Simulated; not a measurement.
**Ta_i (4-fold void) (0) in a 80-atom cell of LiTaO3 (R3c)**

One charge state (0) of a self-interstitial in LiTaO3 (R3c), run in a cell of 80 host atoms with 1 Ta put in.

Main program and level: unnamed code; plane-wave PAW DFT, PBEsol; relaxation and single points of a defect supercell.

### Step 1. Starting point

The cell holds 81 atoms: 16 Li, 17 Ta and 48 O. Cell: a = 10.934 Å, b = 10.934 Å, c = 10.934 Å, α = 56.1°, β = 56.1°, γ = 56.1°. It derives from LiTaO3 (space group R3c). Nearest the centre at fractional (0.372, 0.286, 0.319): Ta81 at 0.00 Å, Li2 at 1.86 Å, O10 at 1.87 Å, O5 at 1.87 Å, O48 at 1.89 Å, Ta4 at 2.14 Å, O9 at 2.39 Å, O27 at 2.45 Å.

Screening for the image-charge correction: ε∞ = (5.06, 5.06, 5.17), ε0 = (42.66, 42.66, 37.55), from a response run on this crystal (DFPT, PBEsol) at that run's own cell.

The cell's shortest repeat is 10.3 Å.

The run is spin-polarised, with the moment locked to 1 μB.

### Step 2. Relaxation, PBEsol

Each atom starts 0.05 Å or so off its site in a random direction. Forces are taken at one point at (¼, ¼, ¼). The electron count is odd, so at least one spin is unpaired; this run locks the moment at 1 μB.

The input, q0_M1.relax/input.yaml:

```yaml
crystal:
  lattice:
    - [5.13920616, 2.96712202, 9.18299694]
    - [-5.13920616, 2.96712202, 9.18299694]
    - [0.0, -5.93424415, 9.18299691]
  atoms:
    - { symbol: Li, position: [0.14120164, 0.14120164, 0.14120164] }
    - { symbol: Li, position: [0.39120164, 0.39120164, 0.39120164] }
    - { symbol: Ta, position: [0.49959563, 0.49959563, 0.49959563] }
    - { symbol: Ta, position: [0.24959563, 0.24959563, 0.24959563] }
    - { symbol: O, position: [0.43227095, 0.30853345, 0.11249782] }
    - { symbol: O, position: [0.18227095, 0.36249782, 0.05853345] }
    - { symbol: O, position: [0.36249782, 0.05853345, 0.18227095] }
    - { symbol: O, position: [0.05853345, 0.18227095, 0.36249782] }
    - { symbol: O, position: [0.11249782, 0.43227095, 0.30853345] }
    - { symbol: O, position: [0.30853345, 0.11249782, 0.43227095] }
    - { symbol: Li, position: [0.14120164, 0.14120164, 0.64120164] }
    - { symbol: Li, position: [0.39120164, 0.39120164, 0.89120164] }
    - { symbol: Ta, position: [0.49959563, 0.49959563, 0.99959563] }
    - { symbol: Ta, position: [0.24959563, 0.24959563, 0.74959563] }
    - { symbol: O, position: [0.43227095, 0.30853345, 0.61249782] }
    - { symbol: O, position: [0.18227095, 0.36249782, 0.55853345] }
    - { symbol: O, position: [0.36249782, 0.05853345, 0.68227095] }
    - { symbol: O, position: [0.05853345, 0.18227095, 0.86249782] }
    - { symbol: O, position: [0.11249782, 0.43227095, 0.80853345] }
    - { symbol: O, position: [0.30853345, 0.11249782, 0.93227095] }
    - { symbol: Li, position: [0.14120164, 0.64120164, 0.14120164] }
    - { symbol: Li, position: [0.39120164, 0.89120164, 0.39120164] }
    - { symbol: Ta, position: [0.49959563, 0.99959563, 0.49959563] }
    - { symbol: Ta, position: [0.24959563, 0.74959563, 0.24959563] }
    - { symbol: O, position: [0.43227095, 0.80853345, 0.11249782] }
    - { symbol: O, position: [0.18227095, 0.86249782, 0.05853345] }
    - { symbol: O, position: [0.36249782, 0.55853345, 0.18227095] }
    - { symbol: O, position: [0.05853345, 0.68227095, 0.36249782] }
    - { symbol: O, position: [0.11249782, 0.93227095, 0.30853345] }
    - { symbol: O, position: [0.30853345, 0.61249782, 0.43227095] }
    - { symbol: Li, position: [0.14120164, 0.64120164, 0.64120164] }
    - { symbol: Li, position: [0.39120164, 0.89120164, 0.89120164] }
    - { symbol: Ta, position: [0.49959563, 0.99959563, 0.99959563] }
    - { symbol: Ta, position: [0.24959563, 0.74959563, 0.74959563] }
    - { symbol: O, position: [0.43227095, 0.80853345, 0.61249782] }
    - { symbol: O, position: [0.18227095, 0.86249782, 0.55853345] }
    - { symbol: O, position: [0.36249782, 0.55853345, 0.68227095] }
    - { symbol: O, position: [0.05853345, 0.68227095, 0.86249782] }
    - { symbol: O, position: [0.11249782, 0.93227095, 0.80853345] }
    - { symbol: O, position: [0.30853345, 0.61249782, 0.93227095] }
    - { symbol: Li, position: [0.64120164, 0.14120164, 0.14120164] }
    - { symbol: Li, position: [0.89120164, 0.39120164, 0.39120164] }
    - { symbol: Ta, position: [0.99959563, 0.49959563, 0.49959563] }
    - { symbol: Ta, position: [0.74959563, 0.24959563, 0.24959563] }
    - { symbol: O, position: [0.93227095, 0.30853345, 0.11249782] }
    - { symbol: O, position: [0.68227095, 0.36249782, 0.05853345] }
    - { symbol: O, position: [0.86249782, 0.05853345, 0.18227095] }
    - { symbol: O, position: [0.55853345, 0.18227095, 0.36249782] }
    - { symbol: O, position: [0.61249782, 0.43227095, 0.30853345] }
    - { symbol: O, position: [0.80853345, 0.11249782, 0.43227095] }
    - { symbol: Li, position: [0.64120164, 0.14120164, 0.64120164] }
    - { symbol: Li, position: [0.89120164, 0.39120164, 0.89120164] }
    - { symbol: Ta, position: [0.99959563, 0.49959563, 0.99959563] }
    - { symbol: Ta, position: [0.74959563, 0.24959563, 0.74959563] }
    - { symbol: O, position: [0.93227095, 0.30853345, 0.61249782] }
    - { symbol: O, position: [0.68227095, 0.36249782, 0.55853345] }
    - { symbol: O, position: [0.86249782, 0.05853345, 0.68227095] }
    - { symbol: O, position: [0.55853345, 0.18227095, 0.86249782] }
    - { symbol: O, position: [0.61249782, 0.43227095, 0.80853345] }
    - { symbol: O, position: [0.80853345, 0.11249782, 0.93227095] }
    - { symbol: Li, position: [0.64120164, 0.64120164, 0.14120164] }
    - { symbol: Li, position: [0.89120164, 0.89120164, 0.39120164] }
    - { symbol: Ta, position: [0.99959563, 0.99959563, 0.49959563] }
    - { symbol: Ta, position: [0.74959563, 0.74959563, 0.24959563] }
    - { symbol: O, position: [0.93227095, 0.80853345, 0.11249782] }
    - { symbol: O, position: [0.68227095, 0.86249782, 0.05853345] }
    - { symbol: O, position: [0.86249782, 0.55853345, 0.18227095] }
    - { symbol: O, position: [0.55853345, 0.68227095, 0.36249782] }
    - { symbol: O, position: [0.61249782, 0.93227095, 0.30853345] }
    - { symbol: O, position: [0.80853345, 0.61249782, 0.43227095] }
    - { symbol: Li, position: [0.64120164, 0.64120164, 0.64120164] }
    - { symbol: Li, position: [0.89120164, 0.89120164, 0.89120164] }
    - { symbol: Ta, position: [0.99959563, 0.99959563, 0.99959563] }
    - { symbol: Ta, position: [0.74959563, 0.74959563, 0.74959563] }
    - { symbol: O, position: [0.93227095, 0.80853345, 0.61249782] }
    - { symbol: O, position: [0.68227095, 0.86249782, 0.55853345] }
    - { symbol: O, position: [0.86249782, 0.55853345, 0.68227095] }
    - { symbol: O, position: [0.55853345, 0.68227095, 0.86249782] }
    - { symbol: O, position: [0.61249782, 0.93227095, 0.80853345] }
    - { symbol: O, position: [0.80853345, 0.61249782, 0.93227095] }
    - { symbol: Ta, position: [0.37181, 0.285581, 0.319469] }
  host:
    repeats: [2, 2, 2]
    atoms:
      - { symbol: Li, position: [0.28240328, 0.28240328, 0.28240328] }
      - { symbol: Li, position: [0.78240328, 0.78240328, 0.78240328] }
      # ... 8 more atoms of the perfect host
basis:
  ecutwfc: 420
  xc_grid: 2
hamiltonian:
  xc: pbesol
kpoints:
  mp_grid: { grid: [1, 1, 1], shift: [0.25, 0.25, 0.25] }
magnetization:
  spin_polarized: true
  initial_magnetization: 1
  spin_locking: { lock_magnetization: hard }
scf:
  occupations: { method: fixed }
  max_iter: 100
output:
  forces: true
  charged_corrections:
    epsilon: [5.06, 5.06, 5.17]
    static_epsilon: [42.66, 42.66, 37.55]
    defect_position: [0.37181, 0.285581, 0.319469]
relax:
  f_tol: 0.02
  max_steps: 80
  random_displacement: { amplitude: 0.05, seed: 8706 }
checkpoint:
  write: "../q0_M1.relax.run"
  compress: false
  write_wavefunctions: true
  write_every: 100000
```

The run is started by

```
$ dft run input.yaml --threads 4 --pin off --max-ram 14131MiB --backend cpu --events-out ev --progress --plain --runs-dir out
```

Numbers of over 12 decimals in the logs are rounded to 6 here.

What it wrote:

```text
[... repeated set-up lines and file paths are left out, and long positions are rounded to six places ...]
Engine: dft, aarch64-unknown-linux-gnu
Pseudopotentials: kind: paw
Pseudopotential: Li, paw, valence charge 3, recommended cutoff 420 eV (normal), Li.paw
Pseudopotential: Ta, paw, valence charge 13, recommended cutoff 420 eV (normal), Ta.paw
Pseudopotential: O, paw, valence charge 6, recommended cutoff 420 eV (normal), O.paw
Functional definition: PBEsol
  exchange = pbesol_x
  correlation = pbesol_c
Crystal: 81 atoms, lattice volume = 840.170 Å³
Basis set: ecut = 420 eV, 16399 PW (Γ), exchange–correlation on 150×150×150 points (8 copies of the dense FFT grid, shifted against one another)
Bands: 360, of which v1, the nominal top of the filled ones, is band 279 counted from 1 (278 counted from 0)
Symmetry: 1 space group operations
k-points: 1
Non-local potential: Li, projectors of the file, l = 0: 3, l = 1: 2, l = 2: 1
Non-local potential: Ta, projectors of the file, l = 0: 3, l = 1: 2, l = 2: 2, l = 3: 1
Non-local potential: O, projectors of the file, l = 0: 2, l = 1: 2, l = 2: 1
PAW form: soft (Blöchl's): semilocal exchange-correlation on the pseudo side does not see the compensation charge
PAW frozen core: Ta, regenerated for the run's functional, and the local potential with it (the file was generated under x = pbe(κ = 0.804, μ = 0.219515), c = pbe(β = 0.066725))
PAW frozen core: O, regenerated for the run's functional, and the local potential with it (the file was generated under x = pbe(κ = 0.804, μ = 0.219515), c = pbe(β = 0.066725))
PAW one-centre angular grid: Li, 110 points (default); XC on 64 Gauss nodes
PAW one-centre angular grid: Ta, 590 points (default); XC on 64 Gauss nodes
PAW one-centre angular grid: O, 110 points (default); XC on 64 Gauss nodes
Initial density: superposition of atomic densities (chi_scale 0.1, normalization cell, long waves kept (reshape's long-wave potential 0.43 eV rms))
Starting moments: Σ|m| = 1 μB on 81 of 81 sites
Initial wavefunctions: pseudopotential atomic-orbital guess
Functional: x = pbesol(κ = 0.804, μ = 0.123457), c = pbesol(β = 0.046)
SCF iter   1: F=—  HF=-196981.460494 eV  |F-HF|=—  |Δ(HF+E_count)|=         —  Δρ=4.14e-2 (↑3.87e-2 ↓4.14e-2)  dr2=1.23e2  dr2_m=3.75e-1  M=1.000 μB ∫|m|=1.050 μB  β_m=0.30  ethr=3.10e-3  ⟨swp⟩=4.0  Hψ=2084  notcnv=0  defer=158
preconditioner: auto → Resta (q_TF=auto, 2.548 Å⁻¹)  ε∞=5.1  [insulator: Δε(μ)=0.208 eV  Ē_g=12.538 eV  n_scr=234 (ndim 8)  ℏωp=25.3 eV  f_vac=0.000  ε∞_Penn≈5.1]
spin=Collinear: Resta preconditioning applied to the charge; magnetization (m = ρ↑ − ρ↓) channel mixes plain (no charge-response kernel on spin).
SCF iter   2: F=—  HF=-196967.165362 eV  |F-HF|=—  |Δ(HF+E_count)|=    1.43e1  Δρ=2.37e-2 (↑2.37e-2 ↓2.37e-2)  dr2=2.35e1  dr2_m=1.40e-1  M=1.000 μB ∫|m|=1.083 μB  β_m=0.40  ethr=3.10e-3  ⟨swp⟩=3.0  Hψ=1306  notcnv=0  defer=158
SCF iter   3: F=—  HF=-196963.477057 eV  |F-HF|=—  |Δ(HF+E_count)|=    3.69e0  Δρ=1.30e-2 (↑1.30e-2 ↓1.28e-2)  dr2=4.89e0  dr2_m=1.78e-2  M=1.000 μB ∫|m|=1.057 μB  β_m=0.48  ethr=3.10e-3  ⟨swp⟩=2.0  Hψ=1048  notcnv=0  defer=154
SCF iter   4: F=—  HF=-196962.750622 eV  |F-HF|=—  |Δ(HF+E_count)|=   7.26e-1  Δρ=4.89e-3 (↑4.86e-3 ↓4.89e-3)  dr2=7.43e-1  dr2_m=2.36e-3  M=1.000 μB ∫|m|=1.086 μB  β_m=0.54  ethr=8.78e-4  ⟨swp⟩=2.5  Hψ=1026  notcnv=0  defer=154
SCF iter   5: F=—  HF=-196962.712483 eV  |F-HF|=—  |Δ(HF+E_count)|=   3.81e-2  Δρ=1.64e-3 (↑1.64e-3 ↓1.58e-3)  dr2=1.03e-1  dr2_m=1.16e-3  M=1.000 μB ∫|m|=1.089 μB  β_m=0.65  ethr=1.33e-4  ⟨swp⟩=2.5  Hψ=955  notcnv=0  defer=159
SCF iter   6: F=—  HF=-196962.732480 eV  |F-HF|=—  |Δ(HF+E_count)|=   2.00e-2  Δρ=7.29e-4 (↑7.29e-4 ↓7.08e-4)  dr2=2.15e-2  dr2_m=4.68e-5  M=1.000 μB ∫|m|=1.098 μB  β_m=0.70  ethr=1.84e-5  ⟨swp⟩=3.0  Hψ=866  notcnv=0  defer=159
SCF iter   7: F=—  HF=-196962.737992 eV  |F-HF|=—  |Δ(HF+E_count)|=   5.51e-3  Δρ=3.04e-4 (↑3.04e-4 ↓3.03e-4)  dr2=3.58e-3  dr2_m=1.43e-5  M=1.000 μB ∫|m|=1.099 μB  β_m=0.78  ethr=3.85e-6  ⟨swp⟩=2.0  Hψ=869  notcnv=0  defer=159
SCF iter   8: F=—  HF=-196962.739456 eV  |F-HF|=—  |Δ(HF+E_count)|=   1.46e-3  Δρ=1.79e-4 (↑1.73e-4 ↓1.79e-4)  dr2=1.11e-3  dr2_m=4.89e-6  M=1.000 μB ∫|m|=1.101 μB  β_m=0.71  ethr=6.43e-7  ⟨swp⟩=2.0  Hψ=1061  notcnv=0  defer=158
SCF iter   9: F=—  HF=-196962.739455 eV  |F-HF|=—  |Δ(HF+E_count)|=   9.86e-7  Δρ=5.24e-5 (↑5.22e-5 ↓5.24e-5)  dr2=9.30e-5  dr2_m=4.32e-7  M=1.000 μB ∫|m|=1.101 μB  β_m=0.80  ethr=2.00e-7  ⟨swp⟩=2.0  Hψ=951  notcnv=0  defer=158
SCF iter  10: F=—  HF=-196962.739510 eV  |F-HF|=—  |Δ(HF+E_count)|=   5.48e-5  Δρ=2.90e-5 (↑2.90e-5 ↓2.68e-5)  dr2=3.85e-5  dr2_m=1.49e-7  M=1.000 μB ∫|m|=1.101 μB  β_m=0.75  ethr=1.67e-8  ⟨swp⟩=3.0  Hψ=953  notcnv=0  defer=158
SCF iter  11: F=—  HF=-196962.739511 eV  |F-HF|=—  |Δ(HF+E_count)|=   1.28e-6  Δρ=1.12e-5 (↑1.12e-5 ↓9.56e-6)  dr2=3.91e-6  dr2_m=1.19e-7  M=1.000 μB ∫|m|=1.101 μB  β_m=0.77  ethr=1.80e-9  ⟨swp⟩=2.0  Hψ=2165  notcnv=0
SCF iter  12: F=-196962.739512 eV  HF=-196962.739512 eV  |F-HF|=2.49e-7  |Δ(HF+E_count)|=   8.15e-7  Δρ=4.31e-6 (↑4.12e-6 ↓4.31e-6)  dr2=6.67e-7  dr2_m=8.12e-9  M=1.000 μB ∫|m|=1.101 μB  ethr=7.02e-10  ⟨swp⟩=3.0  Hψ=1578  notcnv=0
[...]
relax step   6: F+E_penalty+E_count = -196972.87816731 eV  Δ(F+E_penalty+E_count) = -7.503e-2 eV  max|allowed force component| = 7.513e-1 eV/Å  Δτ_max = 0.2000 Å  (7 SCF iters, dr2 threshold 1.00e-4 eV, accepted)
relax step   7: F+E_penalty+E_count = -196972.88575283 eV  Δ(F+E_penalty+E_count) = -7.586e-3 eV  max|allowed force component| = 4.663e-1 eV/Å  Δτ_max = 0.2000 Å  (7 SCF iters, dr2 threshold 1.00e-4 eV, accepted)
relax step   8: F+E_penalty+E_count = -196973.00912566 eV  Δ(F+E_penalty+E_count) = -1.234e-1 eV  max|allowed force component| = 4.520e-1 eV/Å  Δτ_max = 0.1489 Å  (8 SCF iters, dr2 threshold 8.37e-5 eV, accepted)
relax step   9: F+E_penalty+E_count = -196972.74925346 eV  Δ(F+E_penalty+E_count) = +2.599e-1 eV  max|allowed force component| = 1.634e0 eV/Å  Δτ_max = 0.2000 Å  (8 SCF iters, dr2 threshold 7.87e-5 eV, rejected (line search))
relax step  10: F+E_penalty+E_count = -196973.06921439 eV  Δ(F+E_penalty+E_count) = -6.009e-2 eV  max|allowed force component| = 1.410e-1 eV/Å  Δτ_max = 0.0661 Å  (11 SCF iters, accepted)
relax step  11: F+E_penalty+E_count = -196973.07351990 eV  Δ(F+E_penalty+E_count) = -4.306e-3 eV  max|allowed force component| = 5.193e-2 eV/Å  Δτ_max = 0.0141 Å  (8 SCF iters, dr2 threshold 1.94e-6 eV, accepted)
relax step  12: F+E_penalty+E_count = -196973.07471778 eV  Δ(F+E_penalty+E_count) = -1.198e-3 eV  max|allowed force component| = 2.814e-2 eV/Å  Δτ_max = 0.0055 Å  (8 SCF iters, accepted)
relax step  13: F+E_penalty+E_count = -196973.07545664 eV  Δ(F+E_penalty+E_count) = -7.389e-4 eV  max|allowed force component| = 2.407e-2 eV/Å  Δτ_max = 0.0088 Å  (8 SCF iters, accepted)
relax step  14: F+E_penalty+E_count = -196973.07564978 eV  Δ(F+E_penalty+E_count) = -1.931e-4 eV  max|allowed force component| = 2.505e-2 eV/Å  Δτ_max = 0.0036 Å  (8 SCF iters, accepted)
relax step  15: F+E_penalty+E_count = -196973.07587839 eV  Δ(F+E_penalty+E_count) = -2.286e-4 eV  max|allowed force component| = 2.202e-2 eV/Å  Δτ_max = 0.0050 Å  (8 SCF iters, dr2 threshold 4.59e-7 eV, accepted)
[...]
relax step  16: F+E_penalty+E_count = -196973.07602718 eV  Δ(F+E_penalty+E_count) = -1.488e-4 eV  max|allowed force component| = 1.604e-2 eV/Å  Δτ_max = 0.0032 Å  (8 SCF iters, accepted)
NSCF: frozen V_eff on 1 k-points
the band table was solved once a step of the walk had ended and its energy, with any forces and stress, was formed, with the checks that follow a solve (3130 applications of the Hamiltonian). They found nothing against the state; [...]
SCF converged after 8 iterations
Stability checked in part: among states of this total moment the steps that led to this state did not find it unstable. No probe was made; neither looks for a lower state of another moment (fixed_total_moment; see scf.lower_state_search)
Magnetization: 1.0000 μB (279.0000 up, 278.0000 down)
Absolute magnetization: 1.1021 μB (∫|ρ↑−ρ↓|, with the PAW one-centre terms)
Spin contamination: 0.0044 ħ² per cell (⟨S²⟩ above its minimum at these occupations)
Per-site moments (μB) at R_I (Å): [(9.000045032803514e-6, 0.811059), (0.000115681, 0.793232), (0.00124894, 0.779092), [... 78 left out ...]
Free energy (F): -196973.076027 eV
Harris-Foulkes:  -196973.076027 eV  (|F-HF|=3.26e-9)
Internal energy: -196973.076027 eV  (E = F + TS)
E sigma→0 (E₀):  -196973.076027 eV
Fermi energy:    11.641319 (↑ 11.641319, ↓ 11.628161) eV
--- Per-component energies (eV) ---
  E_band       = -4651.882671
  E_kinetic    = 14970.089668
  E_local      = -32189.358231  (includes V_loc(G=0)·N_el)
  E_nonlocal   = 2083.772763
  E_hartree    = 11265.934974
  E_xc         = -7357.957939
  E_vxc        = -8175.500432  (∫ρ·V_xc dr)
  E_paw        = -148272.144201  (= ΣΔE_a)
  E_vpaw       = -3872.876537  (= ΣTr[D̂ρ^β])
  E_aug_tail   = 0.121181  (compensation charges beyond the density's cutoff)
  E_ewald      = -37478.860050
  E_core_change = 5.325810  (= ΣΔE_core)
  E_smearing   = -0.000000  (= −TS)
  E_closure    = -0.000000  (closes the sum)
  Σ components = -196973.076027   (vs F -196973.076027, Δ=0.00e0)
--- Forces (eV/Å), atoms counted from 1 ---
  atom   1  Li     0.00069138    -0.00106831     0.00065067
  atom   2  Li    -0.00708013    -0.00580024    -0.00029032
  [... 1 atom left out ...]
  atom   4  Ta    -0.00501433    -0.00431614    -0.00335792
  atom   5  O      0.00202568    -0.00191086     0.00034919
  [... 3 atoms left out ...]
  atom   9  O     -0.00217484    -0.00037906     0.00056166
  atom  10  O      0.00339424    -0.00065188     0.00063170
  [... 5 atoms left out ...]
  atom  16  O      0.00171783     0.00205745     0.00004215
  [... 10 atoms left out ...]
  atom  27  O     -0.00201263    -0.00294960     0.00155599
  [... 13 atoms left out ...]
  atom  41  Li    -0.00106626     0.00113743    -0.00101966
  [... 6 atoms left out ...]
  atom  48  O      0.00634523    -0.00240369    -0.00218835
  [... 32 atoms left out ...]
  atom  81  Ta     0.00121910     0.00576986     0.00113309
  max |Σ_I F_I| component: 1.67e-5 eV/Å
--- Band table (eV) ---
  k-point 0 ↑: bands = ["-58.7451", "-58.7308", "-58.7179", "-58.6643", [... 352 left out ...] "18.3327", "18.3850", "18.4536", "18.5389"]
  k-point 0 ↓: bands = ["-58.7362", "-58.7295", "-58.7156", "-58.6572", [... 352 left out ...] "18.3496", "18.4020", "18.4701", "18.5531"]
--- Relaxed structure (16 steps of the walk, 15 accepted, 0 SCFs on fresh bases) ---
  F+E_penalty+E_count = -196973.07602718 eV   max|allowed force component| = 1.604e-2 eV/Å
  atoms:
    - { symbol: Li, position: [0.132557, 0.131119, 0.130863] }
    - { symbol: Li, position: [0.417683, 0.416584, 0.407377] }
    [... 1 atom left out ...]
    - { symbol: Ta, position: [0.236359, 0.232470, 0.236691] }
    - { symbol: O, position: [0.440812, 0.292600, 0.106675] }
    [... 3 atoms left out ...]
    - { symbol: O, position: [0.112383, 0.437800, 0.296456] }
    - { symbol: O, position: [0.287720, 0.106390, 0.445632] }
    [... 5 atoms left out ...]
    - { symbol: O, position: [0.201099, 0.359026, 0.544089] }
    [... 10 atoms left out ...]
    - { symbol: O, position: [0.356339, 0.547316, 0.203311] }
    [... 13 atoms left out ...]
    - { symbol: Li, position: [0.654939, 0.135151, 0.133326] }
    [... 6 atoms left out ...]
    - { symbol: O, position: [0.552221, 0.203131, 0.356293] }
    [... 32 atoms left out ...]
    - { symbol: Ta, position: [0.333720, 0.320819, 0.325907] }
```

Wall time 7.5 min (4 threads of Arm Neoverse V2, shared host); peak memory 3.5 GiB; 29 min of CPU time.

Relaxation path:

```
step  energy less that of the first step (eV)  largest force component (eV/Å)
   1                                   0.0000                         15.5805
   2                                  -6.6685                          6.8557
   3                                  -8.9433                          4.6358
   4                                 -10.0043                          1.5436
   5                                 -10.0636                          1.1787
   6                                 -10.1387                          0.7513
   7                                 -10.1462                          0.4663
   8                                 -10.2696                          0.4520
   9                                 -10.0097                          1.6342
  10                                 -10.3297                          0.1410
  11                                 -10.3340                          0.0519
  12                                 -10.3352                          0.0281
  13                                 -10.3359                          0.0241
  14                                 -10.3361                          0.0251
  15                                 -10.3364                          0.0220
  16                                 -10.3365                          0.0160
```

Relaxation step 9 was tried and not accepted.

The atoms that moved most (Å, from the sites as typed, ahead of the random displacement, the mean shift of all atoms taken out):

```
atom      dx      dy      dz  length
 Li2   0.002   0.055   0.623   0.625
 Ta4   0.016  -0.016  -0.399   0.400
Ta81  -0.381  -0.049   0.031   0.385
 Li1   0.004   0.003  -0.269   0.269
 O10  -0.079  -0.162  -0.126   0.220
 O27   0.022  -0.179   0.032   0.183
 O48  -0.143   0.078   0.075   0.179
  O5   0.122   0.010  -0.123   0.174
```

The largest force component ends at 0.0160 eV/Å, within the tolerance of 0.02 eV/Å. The energy fell by 10.34 eV, counted from the randomly displaced start.

Neighbours of Ta81 at the end:

```
atom  distance (Å)
 O48         2.110
  O5         2.122
 O16         2.131
  O9         2.133
 O27         2.144
 O10         2.149
 Li2         2.400
 Ta4         2.525
```

[end of part 1 of 2]

[Logs are printed without paths, hosts, clocks, repeated set-up lines and the standing remarks that a program may print on its own settings, such as how far it seeks lower states.]

[Hosts, paths, dates, database ids (printed as entryN), source tags and the programs' standing remarks are cut or masked in the printed files.]

[A defect's name tells the site on which it was built; relaxed atoms can leave that site.]

[For some hosts the program warned that the k-mesh of the response run may be too coarse for force constants and the static dielectric constant; such warnings are not shown here.]
